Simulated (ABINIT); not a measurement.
An input for ABINIT 10.8.3 (GeSe (Pnma)):

```
acell 3*1.0 Angstrom
rprim 
  10.790000000000 0.000000000000 0.000000000000
  0.000000000000 3.820000000000 0.000000000000
  0.000000000000 0.000000000000 4.380000000000
ntypat 2
znucl 32 34
natom 8
typat 1 1 1 1 2 2 2 2
xred 
  0.121000000000 0.750000000000 0.894000000000
  0.621000000000 0.750000000000 0.606000000000
  0.379000000000 0.250000000000 0.394000000000
  0.879000000000 0.250000000000 0.106000000000
  0.852000000000 0.750000000000 0.497000000000
  0.352000000000 0.750000000000 0.003000000000
  0.648000000000 0.250000000000 0.997000000000
  0.148000000000 0.250000000000 0.503000000000
pp_dirpath "pseudos"
pseudos "Ge.upf, Se.upf"
ecut 56
ngkpt 1 2 2
nshiftk 1
shiftk 0 0 0
kptopt 1
chksymbreak 0
iscf -2
irdden 1
istwfk *1
nband 166
nbdbuf 14
tolwfr 1e-09
nstep 60
prtvol 0
indata_prefix "in"
outdata_prefix "out"
tmpdata_prefix "tmp"
```

The database entry behind the starting cell differs from later determinations by our own check (about 0.3 % short), so it need not match the best structure at ambient conditions.

```sh
OMP_NUM_THREADS=4 mpirun -n 4 abinit run.abi > log
```

Question: Estimate wall time and host memory on 4 MPI ranks of Arm Neoverse V2, shared host.

It took 78 s; on shared hardware allow 39 s to 2.6 min. Peak host memory was 0.68 GiB.

[Paths, hosts, dates, memory and timing lines, banners, echoed tables and standing remarks are left out of the program output.]

[Logs are printed without paths, hosts, clocks, repeated set-up lines and the standing remarks that a program may print on its own settings, such as how far it seeks lower states.]

[Runs of the session that timed out or met a known fault of the program may be left out.]

[Hosts, paths, dates, database ids (printed as entryN), source tags and the programs' standing remarks are cut or masked in the printed files.]

[G0W0 gaps are taken among the corrected bands and points alone; a level outside them can change the order at an edge.]

[Where the unnamed code stands beside ABINIT at settings called matched, ABINIT's density can come from a denser mesh and the files from another edition; pairs whose starting gaps differed by over 0.03 eV were left out, so agreement reads better than it is.]
